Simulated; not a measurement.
# Band extrema and thermoelectric coefficients of WS2 (Tungstenite), part 2 of 4

Aim: where do the bands of WS2 (Tungstenite) have their extrema, how heavy are electrons and holes, and what Seebeck coefficient follows?

DFT PBEsol+D4, scalar-relativistic, plane waves, PAW; PAW set soft_1.

So far, gap on the ground-state mesh (eV): step 2 (a first look on a coarse mesh) 0.974.

**3. Relaxing the structure**

Band edges move by tens of meV for each per cent of volume, so cell and ions are relaxed before anything is read from the bands.

input.yaml

```yaml
crystal:
  lattice:
    - [1.579, 0.911636, 6.163333]
    - [-1.579, 0.911636, 6.163333]
    - [0.0, -1.823272, 6.163333]
  atoms:
    - { symbol: W, position: [1.0, 0.0, 0.0] }
    - { symbol: S, position: [0.7503, 0.7503, 0.7503] }
    - { symbol: S, position: [0.581, 0.581, 0.581] }
kpoints:
  mp_grid: { grid: [12, 12, 12] }
hamiltonian:
  xc: pbesol
  dispersion: d4
  pseudopotentials: { kind: paw, paw: { folder: soft_1 }, xc_functional: pbe }
scf:
  occupations: { method: gaussian, width: 0.02 }
output:
  forces: true
  stress: true
  eigenvalues: true
  write_density: true
  write_potential: true
  elf: true
  volumetric_format: npy
relax:
  adjacent_minimum: "off"
  f_tol: 0.005
  max_steps: 80
  cell: { stress_tol: 0.05 }
```

Command:

```sh
$ dft run input.yaml --threads 4 --pin off --max-ram 10240MiB --backend cpu --events-out ev --progress --plain --runs-dir out
```

Numbers of over 12 decimals in the logs are rounded to 6 here.

The log of the run:

```text
[...]
Crystal: 3 atoms, lattice volume = 53.232 Å³
Basis set: ecut = 420 eV, 1011 PW (Γ), FFT grids on a1−a2, a2, −a2+a3, exchange–correlation on 48×90×48 points (8 copies of the dense FFT grid, shifted against one another)
Bands: 17, of which v1, the nominal top of the filled ones, is band 13 counted from 1 (12 counted from 0)
Symmetry: 6 space group operations
[...]
k-points: 189 of 1728 (time reversal used)
[...]
SCF iter   1: F=—  HF=-12031.310632 eV  |F-HF|=—  |Δ(HF+E_count)|=         —  Δρ=4.07e-2  dr2=1.55e0  ethr=3.10e-3  ⟨swp⟩=6.4  Hψ=20132  notcnv=0
[...]
SCF iter   7: F=-12030.851957 eV  HF=-12030.851957 eV  |F-HF|=7.29e-9  |Δ(HF+E_count)|=   5.26e-8  Δρ=1.29e-5  dr2=5.80e-8  ethr=3.85e-10  ⟨swp⟩=13.3  Hψ=28441  notcnv=0
SCF 1 converged in 7 iterations: F = -12030.851957 eV  dr2 = 5.80e-8
[...]
relax step   1: F+E_penalty+E_count = -12030.85195665 eV  Δ(F+E_penalty+E_count) = +0.000e0 eV  max|allowed force component| = 6.005e-1 eV/Å  Δτ_max = 0.0000 Å  P = -2.805 GPa  Ω = 53.232 Å³  (7 SCF iters, dr2 threshold 1.00e-7 eV, accepted)
Crystal: 3 atoms, lattice volume = 48.849 Å³
Basis set: ecut = 420 eV, 967 PW (Γ), FFT grids on a1−a2, a2, −a2+a3, exchange–correlation on 48×90×48 points (8 copies of the dense FFT grid, shifted against one another)
[...]
iter 1 solved again at ethr=2.43e-4 eV; its pass at ethr=3.10e-3 eV (dr2=6.31e-2 eV) is discarded
[...]
SCF iter   6: F=-12030.845651 eV  HF=-12030.845651 eV  |F-HF|=8.52e-9  |Δ(HF+E_count)|=   3.28e-8  Δρ=8.90e-6  dr2=2.71e-8  ethr=1.15e-9  ⟨swp⟩=12.9  Hψ=27777  notcnv=0
SCF 2 converged in 6 iterations: F = -12030.845651 eV  dr2 = 2.71e-8
relax step   2: F+E_penalty+E_count = -12030.84565086 eV  Δ(F+E_penalty+E_count) = +6.306e-3 eV  max|allowed force component| = 3.344e-1 eV/Å  Δτ_max = 0.0988 Å  P = +2.774 GPa  Ω = 48.849 Å³  energy of the carried Pulay correction = +1.471e-3 eV  (6 SCF iters, dr2 threshold 3.00e-7 eV, rejected (line search))
Crystal: 3 atoms, lattice volume = 51.427 Å³
Basis set: ecut = 420 eV, 999 PW (Γ), FFT grids on a1−a2, a2, −a2+a3, exchange–correlation on 48×90×48 points (8 copies of the dense FFT grid, shifted against one another)
[...]
SCF iter   9: F=-12030.874264 eV  HF=-12030.874264 eV  |F-HF|=1.09e-11  |Δ(HF+E_count)|=  1.66e-10  Δρ=1.52e-7  dr2=1.11e-11  ethr=1.00e-12  ⟨swp⟩=8.5  Hψ=19124  notcnv=0
SCF 3 converged in 9 iterations: F = -12030.874264 eV  dr2 = 1.11e-11
relax step   3: F+E_penalty+E_count = -12030.87426445 eV  Δ(F+E_penalty+E_count) = -2.231e-2 eV  max|allowed force component| = 1.108e-1 eV/Å  Δτ_max = 0.0396 Å  P = -0.636 GPa  Ω = 51.427 Å³  energy of the carried Pulay correction = +5.906e-4 eV  (9 SCF iters, accepted)
[...]
relax step   4: F+E_penalty+E_count = -12030.87664165 eV  Δ(F+E_penalty+E_count) = -2.377e-3 eV  max|allowed force component| = 3.068e-2 eV/Å  Δτ_max = 0.0243 Å  P = +0.070 GPa  Ω = 50.558 Å³  energy of the carried Pulay correction = +8.825e-4 eV  (6 SCF iters, dr2 threshold 3.00e-7 eV, accepted)
[...]
relax step   5: F+E_penalty+E_count = -12030.87666028 eV  Δ(F+E_penalty+E_count) = -1.863e-5 eV  max|allowed force component| = 2.799e-2 eV/Å  Δτ_max = 0.0050 Å  P = +0.167 GPa  Ω = 50.676 Å³  energy of the carried Pulay correction = +8.426e-4 eV  (6 SCF iters, accepted)
[...]
relax step   6: F+E_penalty+E_count = -12030.87669600 eV  Δ(F+E_penalty+E_count) = -3.572e-5 eV  max|allowed force component| = 4.720e-4 eV/Å  Δτ_max = 0.0014 Å  P = -0.004 GPa  Ω = 50.681 Å³  energy of the carried Pulay correction = +8.410e-4 eV  (6 SCF iters, dr2 threshold 1.45e-7 eV, accepted)
[...]
SCF iter   1: F=—  HF=-12030.875928 eV  |F-HF|=—  |Δ(HF+E_count)|=         —  Δρ=8.41e-5  dr2=4.86e-7  ethr=1.45e-6  ⟨swp⟩=3.1  Hψ=28462  notcnv=0
eigensolver tolerance schedule: the retry pair's looser diagonalisation over-reported the residual by 774.10 of it (diagonalisation noise at 0.57 of the residual, at the tolerance the schedule requests for it); recorded, not acted on — ethr = c·dr2/N_el stays at c = 1.0e-1
[...]
SCF iter   2: F=—  HF=-12030.875930 eV  |F-HF|=—  |Δ(HF+E_count)|=   1.94e-6  Δρ=4.11e-5  dr2=1.37e-7  ethr=1.87e-9  ⟨swp⟩=3.5  Hψ=7172  notcnv=0
[...]
SCF iter   6: F=-12030.875930 eV  HF=-12030.875930 eV  |F-HF|=5.46e-12  |Δ(HF+E_count)|=  1.82e-11  Δρ=7.97e-8  dr2=8.37e-12  ethr=1.00e-12  ⟨swp⟩=7.7  Hψ=17438  notcnv=0
SCF 7 converged in 6 iterations: F = -12030.875930 eV  dr2 = 8.37e-12
relax step   7: F+E_penalty+E_count = -12030.87593048 eV  Δ(F+E_penalty+E_count) = +7.655e-4 eV  max|allowed force component| = 2.639e-4 eV/Å  Δτ_max = 0.0000 Å  P = -0.010 GPa  Ω = 50.681 Å³  stress off target by 1.92e-2 GPa  SCF on the basis re-selected at this cell (its energy is not comparable with the rows above)  (6 SCF iters)
basis re-selected at this cell: Δ(F+E_penalty+E_count) = +7.655e-4 eV, ΔP = -0.006 GPa vs the last step (what re-selecting the basis moved, of the pressure what is left beyond the Pulay correction that the steps carried, after the strain that the cell walked since its last selection, with what the two solves' SCF thresholds leave and, on support functions, any second-order correction that the steps lacked; it is no m [...]
SCF converged after 6 iterations
Free energy (F): -12030.875930 eV
[...]
Internal energy: -12030.875930 eV  (E = F + TS)
E sigma→0 (E₀):  -12030.875930 eV
Fermi energy:    12.952465 eV
[...]
--- Forces (eV/Å), atoms counted from 1 ---
  atom   1  W     -0.00000000    -0.00000000     0.00003219
  atom   2  S      0.00000000     0.00000000    -0.00026392
  atom   3  S      0.00000000    -0.00000000     0.00023169
  max |Σ_I F_I| component: 4.13e-8 eV/Å
--- Stress (GPa, compression-positive) ---
       -0.005741       0.000000      -0.000000
        0.000000      -0.005741      -0.000000
       -0.000000      -0.000000      -0.019243
  P = ⅓ Tr σ = -0.0102 GPa (-0.102 kbar)
--- Band table (eV; the first three rows and the last of 189) ---
  k-point 0: bands = [... 9 lower, 10.1611, 10.1611, 11.0167, 11.1707, 14.6662, 14.6662, 15.0353, 15.0353]
  k-point 1: bands = [... 9 lower, 9.7200, 9.9631, 10.9870, 11.3343, 14.5769, 14.7000, 14.8463, 14.9724]
  k-point 2: bands = [... 9 lower, 9.3735, 9.5080, 10.9064, 11.1845, 13.9561, 14.6994, 14.8899, 15.3792]
  k-point 188: bands = [... 9 lower, 8.8815, 10.2160, 10.2160, 12.5457, 14.7667, 14.7667, 14.8641, 14.8641]
--- Relaxed structure (6 steps of the walk, 5 accepted, 1 SCFs on fresh bases) ---
  F+E_penalty+E_count = -12030.87593048 eV   max|allowed force component| = 2.639e-4 eV/Å   (the final SCF, on the basis selected at the relaxed cell)
  cell:  # Å, volume = 50.6807 Å³
    - [1.565585, 0.903891, 5.968959]
    - [-1.565585, 0.903891, 5.968959]
    - [0, -1.807782, 5.968959]
  atoms:
    - { symbol: W, position: [0.999349, -0.00065148, -0.00065148] }
    - { symbol: S, position: [0.753567, 0.753567, 0.753567] }
    - { symbol: S, position: [0.578385, 0.578385, 0.578385] }
```

The job ended after 37 s (4 threads of Arm Neoverse V1, shared host; peak memory 0.53 GiB; 2.4 min of CPU time).

Relaxation path:

```
step  energy less that of the first step (eV)  largest force component (eV/Å)  pressure (GPa)  volume (Å³)
   1                                   0.0000                          0.6005           -2.81        53.23
   2                                   0.0063                          0.3344            2.77        48.85
   3                                  -0.0223                          0.1108           -0.64        51.43
   4                                  -0.0247                          0.0307            0.07        50.56
   5                                  -0.0247                          0.0280            0.17        50.68
   6                                  -0.0247                          0.0005            0.00        50.68
  7*                                  -0.0240                          0.0003           -0.01        50.68
```

Relaxation steps marked * repeat the geometry before them on a plane-wave basis chosen anew for their cell, so energy and pressure can jump there. Relaxation step 2 was tried and not accepted.

The run keeps the 6 symmetry operations that it works with, so distortions that break them were not tested.

```
conventional cell, symmetrised  before   after  change
                         a (Å)   3.158   3.131  -0.8 %
                         b (Å)   3.158   3.131  -0.8 %
                         c (Å)  18.490  17.907  -3.2 %
              volume (Å³/atom)   17.74   16.89  -4.8 %
```

The atoms that moved most (Å, as changes of fractional coordinates times the final cell):

```
atom     dx     dy      dz  length
  S2  0.000  0.000   0.058   0.058
  S3  0.000  0.000  -0.047   0.047
  W1  0.000  0.000  -0.012   0.012
```

Final coordinates:

```xyz
3
Lattice="1.5656 0.9039 5.9690 -1.5656 0.9039 5.9690 0.0000 -1.8078 5.9690" Properties=species:S:1:pos:R:3 pbc="T T T"
W     1.5656    0.9039    5.9573
S     0.0000    0.0000   13.4940
S     0.0000    0.0000   10.3571
```

Numbers from this step:

```yaml
free_energy: -12030.8759 eV
pressure: -0.01024 GPa
energy_per_atom: -4010.2920 eV
volume_per_atom: 16.89 Å³/atom
gap_on_the_ground_state_mesh: 0.8143 eV
direct_gap_on_the_ground_state_mesh: 1.991 eV
```

ELF in the ac plane of the conventional cell at fractional y = 0.000, with atoms of W and S within 0.2 Å of it. It is the smooth field of the valence electrons, not physical close to the nuclei.

Ten even steps from '0' (0.01) to '9' (0.84), each cell a mean:
```
56653344433566
33346788875433
11246888875321
11111334321111
99875200135799
34798621379964
45887522358875
44433233323344
55543222233455
34798532368864
56898521369976
98753100024688
00012455532100
00246899986310
11235677765321
44322233322334
33332333332333
01246788875311
00146899975310
00011233321000
00012445432100
11357888876421
33345777765433
46753334334665
```
Columns run along a (3.1 Å), rows up along c (17.9 Å), edges of the conventional cell, whose origin can differ from the input's. Atoms in or near the plane, at fractional coordinates: W at (0.00, 0.00), S at (0.00, 0.75), S at (0.00, 0.58).

Electrostatic potential energy in the ac plane of the conventional cell at fractional y = 0.000, with atoms of W and S within 0.2 Å of it. With pseudopotentials it is smooth inside the atoms' cores, unlike the true potential.

Values in eV, 24 rows by 14 columns, each cell a mean:
```
-30 -29 -25 -15  -2   7  11  12  10   5  -6 -19 -27 -30
  4   5   7   9   9   8   7   6   7   9   9   9   6   4
 16  16  15  14  12  10   8   7   8  11  13  14  15  16
 16  16  16  16  16  16  15  15  15  16  16  16  16  16
  2   4   9  12  14  16  16  16  16  15  14  11   7   4
-24 -27 -26 -11   5  12  14  15  14  11   2 -16 -28 -26
-22 -22 -15  -2   7  10  10  10  10   9   5  -6 -18 -22
 10  10  10   8   5   0  -4  -5  -3   2   6   9  10  10
  6   7   8   8   6   2  -1  -2   0   4   7   8   8   7
-25 -26 -21  -7   6  10  12  12  11   9   3 -12 -24 -26
-23 -25 -21  -6   7  13  15  15  14  12   4 -11 -24 -25
  9  10  12  14  15  16  16  16  16  16  15  13  11   9
 16  16  16  16  15  15  14  14  15  15  16  16  16  16
 16  16  15  14  12   9   6   5   7  10  12  14  15  16
 15  15  14  13  10   8   6   5   6   9  11  13  14  15
 14  14  12   9   5   0  -4  -6  -4   2   7  10  13  14
 14  14  12  10   7   2  -2  -3  -1   4   8  11  13  14
 15  15  14  13  11   8   6   5   6   9  11  13  15  15
 16  16  15  14  12  10   8   7   8  11  13  14  15  16
 17  17  16  16  16  16  15  15  15  16  16  16  16  17
 17  16  16  16  16  15  14  14  15  15  16  16  16  17
 15  15  14  13  12   9   6   5   7  10  12  14  15  15
 -3  -2   2   6   8   9   8   8   9   9   8   5   1  -2
-32 -32 -29 -20  -5   7  10  12  10   4  -9 -24 -30 -32
```
Columns run along a (3.1 Å; values clipped at the 3rd and 97th percentile), rows up along c (17.9 Å), edges of the conventional cell, whose origin can differ from the input's. Atoms in or near the plane, at fractional coordinates: W at (0.00, 0.00), S at (0.00, 0.75), S at (0.00, 0.58).

Valence density in the ac plane of the conventional cell at fractional y = 0.000, with atoms of W and S within 0.2 Å of it. It is the smooth field of the valence electrons, not physical close to the nuclei.

Ten steps, logarithmic in the rise over the least value, from '_' (0.0 e/Å³) to '@' (5.0 e/Å³), each cell a mean:
```
@@@@%%##++==========**##@@@@
++========++++++++==========
..::::----==========----::::
..........::::::::..........
++++==--::........::--====++
++******++--::::--==++******
********++==----====++******
==========++++++++++========
++++======++++++++======++++
++******++==------==++******
********==--::::::==++******
====----::....__....::--====
........::::::::::::........
....::--====++++++==--::::..
::::::--==++++++++====--::::
------====++++**++++==------
::------==++++++++++==------
::::::--==++++++++++==--::::
....::::--====++====--::....
______....::::::::....______
______..::::::::::::....____
::::::--====++++++====--::::
****++======++++++====++++**
@@@@@@##**==========**%%@@@@
```
Columns run along a (3.1 Å), rows up along c (17.9 Å), edges of the conventional cell, whose origin can differ from the input's. Atoms in or near the plane, at fractional coordinates: W at (0.00, 0.00), S at (0.00, 0.75), S at (0.00, 0.58).

**4. Tighter thresholds**

The runs that follow take small differences, which need a base closer to rest than an ordinary relaxation gives.

input.yaml, the sections that differ from step 3:

```yaml
crystal:
  lattice:
    - [1.5655849671, 0.9038909022, 5.9689590239]
    - [-1.5655849671, 0.9038909022, 5.9689590239]
    - [0.0, -1.8077818043, 5.9689590239]
  atoms:
    - { symbol: W, position: [0.9993485198, -0.0006514802, -0.0006514802] }
    - { symbol: S, position: [0.7535668109, 0.7535668109, 0.7535668109] }
    - { symbol: S, position: [0.5783846693, 0.5783846693, 0.5783846693] }
scf:
  occupations: { method: fixed }
output:
  forces: true
  stress: true
  eigenvalues: true
relax:
  adjacent_minimum: "off"
  f_tol: 0.001
  max_steps: 60
  cell: { stress_tol: 0.01 }
# kpoints, hamiltonian: as in step 3
```

The log of the run:

```text
[...]
Crystal: 3 atoms, lattice volume = 50.681 Å³
Basis set: ecut = 420 eV, 997 PW (Γ), FFT grids on a1−a3, a2−a3, a3, exchange–correlation on 48×48×90 points (8 copies of the dense FFT grid, shifted against one another)
Bands: 17, of which v1, the nominal top of the filled ones, is band 13 counted from 1 (12 counted from 0)
Symmetry: 6 space group operations
[...]
--- Relaxed structure (2 steps of the walk, 2 accepted, 1 SCFs on fresh bases) ---
[...]
cell:  # Å, volume = 50.6612 Å³
    - [1.565547, 0.903869, 5.966955]
    - [-1.565547, 0.903869, 5.966955]
    - [0, -1.807738, 5.966955]
  atoms:
    - { symbol: W, position: [0.999349, -0.000651449, -0.000651449] }
    - { symbol: S, position: [0.753597, 0.753597, 0.753597] }
    - { symbol: S, position: [0.578355, 0.578355, 0.578355] }
[key lines of the parts left out:]
SCF converged after 10 iterations
Free energy (F): -12030.875929 eV
Fermi energy:    12.554109 eV
P = ⅓ Tr σ = 0.0026 GPa (0.026 kbar)
```

Wall time 14 s (4 threads); peak memory 0.5 GiB.

Little changed from the start: no atom moved by 0.005 Å and no cell edge by 0.1 %.

This step gave:

- pressure: 0.002590 GPa
- gap on the ground-state mesh: 0.8125 eV

**5. Band mesh and path**

Transport needs the bands over the whole zone. They are solved at fixed density on 18×18×18 points, with empty bands.

input.yaml

```yaml
crystal:
  lattice:
    - [1.5655473542, 0.9038691864, 5.9669546202]
    - [-1.5655473542, 0.9038691864, 5.9669546202]
    - [0.0, -1.8077383728, 5.9669546202]
  atoms:
    - { symbol: W, position: [0.9993485505, -0.0006514495, -0.0006514495] }
    - { symbol: S, position: [0.7535968325, 0.7535968325, 0.7535968325] }
    - { symbol: S, position: [0.578354617, 0.578354617, 0.578354617] }
kpoints:
  mp_grid: { grid: [12, 12, 12] }
  band_path:
    path:
      - [[0.0, 0.0, 0.0], [-0.5, -0.5, -0.5], [-0.5, -0.18196395, -0.81803605]]
      - [[-0.18196395, 0.18196395, -0.5], [0.0, 0.0, -0.5], [0.0, 0.0, 0.0], [0.0, 0.34098198, -0.34098198]]
      - [[-0.34098198, 0.0, -0.65901802], [-0.5, 0.0, -0.5], [0.0, 0.0, 0.0]]
    npoints: 8
hamiltonian:
  xc: pbesol
  dispersion: d4
  pseudopotentials: { kind: paw, paw: { folder: soft_1 }, xc_functional: pbe }
scf:
  occupations: { method: gaussian, width: 0.01 }
  n_extra_bands: 9
output:
  eigenvalues: true
  boltztrap: { nscf_kmesh: [18, 18, 18] }
checkpoint:
  read: start.run
  write: ck
  compress: false
  write_wavefunctions: false
  write_every: 100000
```

The log of the run:

```text
Warning: checkpoint.read: basis.xc_grid differs: saved 2, current 1 (points along each axis for each point of the dense box; where the key is left out runs that use forces, runs that use the stress, dielectric runs by a finite field, finite-displacement phonons, runs of phonons.displacement_patterns under a GGA or a meta-GGA, phonons by method: dfpt, dielectric runs by the response, runs on support functions, runs on [...]
[...]
Crystal: 3 atoms, lattice volume = 50.661 Å³
Basis set: ecut = 420 eV, 997 PW (Γ), FFT grids on a1−a3, a2−a3, a3
Bands: 22, of which v1, the nominal top of the filled ones, is band 13 counted from 1 (12 counted from 0)
Symmetry: 6 space group operations
[...]
k-points: 189 of 1728 (time reversal used)
[...]
SCF iter   6: F=-12030.875947 eV  HF=-12030.875947 eV  |F-HF|=1.46e-11  |Δ(HF+E_count)|=  1.46e-11  Δρ=2.24e-7  dr2=1.94e-11  ethr=1.00e-12  ⟨swp⟩=1.5  Hψ=9632  notcnv=0
SCF 1 converged in 6 iterations: F = -12030.875947 eV  dr2 = 1.94e-11
[...]
NSCF: frozen V_eff on 59 k-points
[...]
SCF converged after 6 iterations
Free energy (F): -12030.875947 eV
[...]
Internal energy: -12030.875947 eV  (E = F + TS)
E sigma→0 (E₀):  -12030.875947 eV
Fermi energy:    12.960245 eV
[...]
--- Band table (eV; the first three rows and the last of 189) ---
  k-point 0: bands = [... 9 lower, 10.1678, 10.1678, 11.0231, 11.1809, 14.6726, 14.6726, 15.0425, 15.0425, ... 5 higher]
  k-point 1: bands = [... 9 lower, 9.7272, 9.9698, 10.9937, 11.3432, 14.5836, 14.7071, 14.8528, 14.9796, ... 5 higher]
  k-point 2: bands = [... 9 lower, 9.3804, 9.5146, 10.9135, 11.1921, 13.9632, 14.7067, 14.8973, 15.3856, ... 5 higher]
  k-point 188: bands = [... 9 lower, 8.8883, 10.2230, 10.2230, 12.5541, 14.7731, 14.7731, 14.8711, 14.8711, ... 5 higher]
```

It took 16 s on 4 threads; peak memory 0.54 GiB; 61 s of CPU time.

The electronic bands at the labelled points (eV, zero at the Fermi level of the run; v1 is the highest filled band, c1 the lowest empty one):

```
     point     v4     v3     v2     v1    c1    c2    c3    c4
         Γ  -2.79  -2.79  -1.94  -1.78  1.71  1.71  2.08  2.08
   halfway  -3.54  -2.77  -2.77  -0.74  1.76  1.76  2.00  2.00
         T  -4.07  -2.74  -2.74  -0.41  1.81  1.81  1.91  1.91
   halfway  -4.78  -3.51  -2.73  -2.12  1.12  1.71  2.14  3.54
        H2  -5.25  -4.70  -3.56  -1.22  0.84  1.92  3.09  4.44
jump to H0  -5.25  -4.70  -3.56  -1.22  0.84  1.92  3.09  4.44
   halfway  -4.64  -4.03  -3.33  -1.67  1.40  2.19  2.49  3.85
         L  -4.73  -3.08  -2.31  -2.24  1.90  2.07  3.16  3.28
   halfway  -3.95  -3.10  -2.39  -2.21  0.79  1.58  2.45  2.87
         Γ  -2.79  -2.79  -1.94  -1.78  1.71  1.71  2.08  2.08
   halfway  -4.46  -3.47  -2.31  -2.09  0.40  1.72  2.17  3.61
        S0  -5.26  -4.60  -3.63  -1.20  0.80  1.93  3.02  4.51
jump to S2  -5.26  -4.60  -3.63  -1.20  0.80  1.93  3.02  4.51
   halfway  -4.90  -4.21  -3.59  -1.58  1.58  2.48  2.96  3.50
         F  -4.60  -3.85  -2.54  -2.10  1.84  2.25  2.69  4.01
   halfway  -3.88  -3.17  -2.81  -2.03  0.99  1.35  2.42  3.13
         Γ  -2.79  -2.79  -1.94  -1.78  1.71  1.71  2.08  2.08
```

On this path the gap is indirect, 0.80 eV, with the valence top at T and the conduction bottom between Γ and S0. The least direct gap is 2.00 eV.

(Continued in part 3 of 4.)

[Launcher and loader lines and one remark on files are left out of these logs.]

[Logs are printed without paths, hosts, clocks, repeated set-up lines and the standing remarks that a program may print on its own settings, such as how far it seeks lower states.]

[Hosts, paths, dates, database ids (printed as entryN), source tags and the programs' standing remarks are cut or masked in the printed files.]
